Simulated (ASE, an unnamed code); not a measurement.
# Ta2H10C4Cl8O3 (P2_1/c) (108 atoms): cheaper and dearer calculations compared, part 3 of 3

Aim: see how far forces, energy, pressure and gap of Ta2H10C4Cl8O3 (P2_1/c) (108 atoms) move when the settings change, and what each change costs. A setting counts as converged where the r.m.s. difference of forces stays under 1 % of the r.m.s. force.

unnamed code; Kohn-Sham DFT, PBE+D4, PAW (set soft_2), plane waves.

The cell: 8 Ta, 40 H, 16 C, 32 Cl and 12 O. The levels lack spin–orbit coupling.

So far, gap on the k-mesh (eV): step 9 (the reference in detail) 2.72.

## (10) Structure statistics

Bonds and neighbours are counted at the geometry of the runs.

Density 2.98 g/cm³, 15.53 Å³ an atom.

g(r), total and by pair (bins of 0.2 Å):

```csv
r (Å),total,H-H,H-Cl,H-C,H-O,H-Ta,Cl-Cl
1.00,2.81,0.00,0.00,25.60,0.00,0.00,0.00
1.20,1.07,0.00,0.00,9.80,0.00,0.00,0.00
1.40,0.97,0.00,0.00,0.00,0.00,0.00,0.00
1.60,0.10,0.00,0.00,0.00,0.00,0.00,0.00
1.80,1.31,8.50,0.00,0.00,0.00,0.00,0.00
2.00,0.65,0.00,0.00,0.48,5.85,0.00,0.00
2.20,1.42,0.83,0.00,3.21,6.75,0.00,0.00
2.40,1.06,1.89,0.00,0.00,0.00,0.00,0.00
2.60,0.87,1.37,0.31,3.19,2.38,0.00,0.00
2.80,0.69,0.84,1.82,1.49,0.00,0.00,0.00
3.00,1.34,0.93,2.88,0.47,0.00,0.00,0.00
3.20,0.98,0.59,1.96,0.10,0.26,0.81,0.98
3.40,1.23,0.30,1.00,0.65,1.10,2.29,4.57
3.60,0.96,0.53,0.53,0.00,0.53,1.75,1.36
3.80,0.75,0.87,0.65,0.64,0.39,1.13,1.54
4.00,1.14,0.87,1.29,1.62,0.17,2.82,1.29
4.20,0.75,0.62,1.18,0.12,0.64,2.03,1.10
4.40,0.82,0.39,1.29,0.48,1.02,1.40,0.00
4.60,1.19,1.43,0.89,1.14,1.84,0.81,1.14
4.80,0.83,0.51,1.29,0.36,0.58,0.54,0.86
5.00,0.93,0.50,1.06,0.33,0.95,1.41,0.78
5.20,0.71,0.52,0.95,0.43,1.39,0.84,0.44
5.40,0.80,1.31,0.79,0.33,1.10,0.93,0.91
5.60,0.92,1.19,1.06,0.39,1.16,1.25,0.66
5.80,0.95,0.70,0.93,2.00,0.78,0.74,0.55
6.00,1.04,0.47,1.30,1.69,1.16,0.98,0.72
6.20,1.08,1.35,1.11,1.25,0.83,0.87,0.89
6.40,0.99,0.90,0.89,1.22,0.89,1.11,0.89
```

Bonds by pair of elements; cutoffs follow the first minimum of g(r), held within bounds set by covalent radii, and pairs that aren't listed don't count as bonded:

```csv
pair A-B,cutoff (Å),bonds,mean length (Å),spread (Å),shortest (Å),B about A,A about B
H-C,1.34,40,1.09,0.026,1.04,1,2.5
Cl-Ta,3.18,32,2.33,0.038,2.27,1,4
C-C,1.85,4,1.46,0.012,1.45,0.5,0.5
C-O,1.73,16,1.47,0.031,1.41,1,1.33
O-Ta,2.76,16,2.06,0.172,1.77,1.33,2
```

How many atoms have how many bonded neighbours:

```csv
element,mean,1,2,3,4,6
C,4,0,0,0,16,0
Cl,1,32,0,0,0,0
H,1,40,0,0,0,0
O,2.67,0,4,8,0,0
Ta,6,0,0,0,0,8
```

Bond angles, per cent of each kind in bins of 5°:

```csv
angle (°),Cl-Ta-O,Cl-Ta-Cl,H-C-O,H-C-H,C-C-H
80–85,19.6,0.0,0.0,0.0,0.0
85–90,35.7,17.3,0.0,0.0,0.0
90–95,12.5,57.7,0.0,0.0,0.0
95–100,16.1,1.9,0.0,0.0,0.0
100–105,1.8,0.0,2.5,15.6,0.0
105–110,0.0,0.0,50.0,46.9,12.5
110–115,0.0,0.0,47.5,34.4,81.2
115–120,0.0,0.0,0.0,3.1,6.2
120–125,0.0,0.0,0.0,0.0,0.0
125–130,0.0,0.0,0.0,0.0,0.0
130–135,0.0,0.0,0.0,0.0,0.0
135–140,0.0,0.0,0.0,0.0,0.0
140–145,0.0,0.0,0.0,0.0,0.0
145–150,0.0,0.0,0.0,0.0,0.0
150–155,0.0,0.0,0.0,0.0,0.0
155–160,0.0,0.0,0.0,0.0,0.0
160–165,5.4,1.9,0.0,0.0,0.0
165–170,1.8,5.8,0.0,0.0,0.0
170–175,0.0,7.7,0.0,0.0,0.0
175–180,7.1,7.7,0.0,0.0,0.0
```

Bond angles (no mean is given where the spread exceeds 20°):

```csv
angle,count,mean (°),spread (°)
Cl-Ta-O,56,-,-
Cl-Ta-Cl,52,-,-
H-C-O,40,110,2.1
H-C-H,32,109,3
C-C-H,16,112,1.6
```

Bond length by coordination (bonds to H left out):

```csv
element,coordination,atoms,mean bond length (Å)
O,2,4,1.91
O,3,8,1.71
```

Rings of the network by King's shortest-path rule, up to 12 atoms, one path for each pair of neighbours; H, halogens, alkali and alkaline-earth atoms are left out, and the last column divides by all other atoms, bonded or not:

```csv
ring size (atoms),rings,per network atom
5,4,0.111
```

Counting bonds as in the table, all C atoms have 4, all Cl atoms have 1, all H atoms have 1 and 67 % of O atoms have 3 bonded neighbours. All rings counted have 5 atoms.

A closer look about O99, whose charge lies farthest from its element's mean: 13 atoms, nearest first, numbered in the order of the input, with positions taken from that point.

```csv
atom,x,y,z,distance (Å),bonds,Löwdin charge (e),Fx,Fy,Fz (eV/Å)
O99,0.00,0.00,0.00,0.00,2,-0.53,-0.35,-0.29,0.54
Ta7,0.61,0.60,-1.58,1.80,6,1.45,0.17,1.08,0.20
Ta3,-0.49,-0.23,1.96,2.03,6,1.28,0.44,-0.85,-0.24
H15,-1.19,-2.01,-1.19,2.62,1,0.24,-0.21,0.48,1.68
O103,-0.43,-0.86,-2.76,2.92,3,-0.28,-0.13,-0.77,0.58
Cl79,0.76,1.68,2.36,2.99,1,-0.26,0.26,0.40,0.10
Cl83,-2.38,1.02,1.60,3.04,1,-0.23,-0.55,0.30,-0.12
Cl75,1.51,-1.52,2.18,3.05,1,-0.33,0.03,0.02,-0.06
Cl87,2.44,-0.83,-1.68,3.08,1,-0.30,0.22,-0.30,-0.08
Cl91,-1.27,1.99,-2.01,3.10,1,-0.32,0.08,-0.07,0.05
Cl67,-1.61,-2.25,1.40,3.10,1,-0.31,0.02,0.14,-0.04
Cl95,1.92,2.35,-0.86,3.15,1,-0.20,-0.12,-0.08,-0.04
C51,-0.84,-2.17,-2.16,3.18,4,-0.24,-0.46,0.12,-2.44
```

The column of bonds counts only the pairs H-C within 1.34 Å, Cl-Ta within 3.18 Å, C-C within 1.85 Å, C-O within 1.73 Å, O-Ta within 2.76 Å; other neighbours, such as metal atoms beside each other in a compound, aren't counted, and periodic images can show an atom twice.

## (11) Summary of results

| Item | Value |
| --- | --- |
| free energy per atom | -1162.3302 eV/atom |
| density | 2.977 g/cm³ |
| pressure | 1.912 GPa |
| r.m.s. force component | 0.6581 eV/Å |
| gap (highest filled to lowest empty level) | 2.724 eV |
| wall time of the 6 DFT runs | 6.2 min |

In words: Tightening the reference moves its forces by 0.58 % with a cutoff of 500 eV, within the tolerance. No finished run tests a denser k-mesh on its own, so convergence there is open. Of the other numerical variants, support functions medium (0.70 %) and support functions low (0.72 %) stay within 1 % of the reference; cutoff 350 eV (2.7 %) and Γ point alone (8.5 %) lie over 1 %. At 108 atoms the fastest of the runs at a preset level, support functions low, takes roughly 1.4 times the time of plane waves (whose run also made extra analyses, so the like-for-like ratio is larger), in 11 SCF cycles against 11. Differences between support functions and plane waves include what basis error the plane-wave run still has.

Between filled and empty levels lie 2.72 eV on the run's k-points; the mesh holds the band edges only if they fold onto it, so the gap at this level can be narrower or closed. Counting bonds as in the table, all C atoms have 4, all Cl atoms have 1, all H atoms have 1 and 67 % of O atoms have 3 bonded neighbours.

**Limits.** The geometry starts from published positions, was displaced at random and isn't relaxed at this level: its force components are 0.66 eV/Å r.m.s. The pressure of 1.9 GPa belongs to a cell and atoms that aren't relaxed at this level.

Wall times in the study that this comes from, which may hold more runs than are used here (Ta2H10C4Cl8O3, 108 atoms), on shared hosts:

| program | run | level | k-mesh | cutoff | hardware | wall time |
| --- | --- | --- | --- | --- | --- | --- |
| ASE | building the cell | – | – | – | 1 thread of Intel Xeon at 2.80GHz (Skylake/Cascade Lake) | 1.3 s |
| unnamed code | SCF and DOS | PBE+D4 | 2×1×2 | 420 eV | 4 threads of Intel Xeon 6975P-C (Granite Rapids) | 56 s |
| unnamed code | SCF and DOS (altered settings) | PBE+D4 | 1×1×1 | 420 eV | 4 threads of Intel Xeon 6975P-C (Granite Rapids) | 13 s |
| unnamed code | SCF | PBE+D4, medium-accuracy support functions | 2×1×2 | 464 eV | 4 threads of Intel Xeon 6975P-C (Granite Rapids) | 2 min |
| unnamed code | SCF and DOS | PBE+D4 | 2×1×2 | 500 eV | 4 threads of Intel Xeon 6975P-C (Granite Rapids) | 66 s |
| unnamed code | SCF | PBE+D4, low-accuracy support functions | 2×1×2 | 420 eV | 4 threads of Intel Xeon 6975P-C (Granite Rapids) | 80 s |
| unnamed code | SCF and DOS | PBE+D4 | 2×1×2 | 350 eV | 4 threads of Intel Xeon 6975P-C (Granite Rapids) | 38 s |

[Logs are printed without paths, hosts, clocks, repeated set-up lines and the standing remarks that a program may print on its own settings, such as how far it seeks lower states.]

[Hosts, paths, dates, database ids (printed as entryN), source tags and the programs' standing remarks are cut or masked in the printed files.]
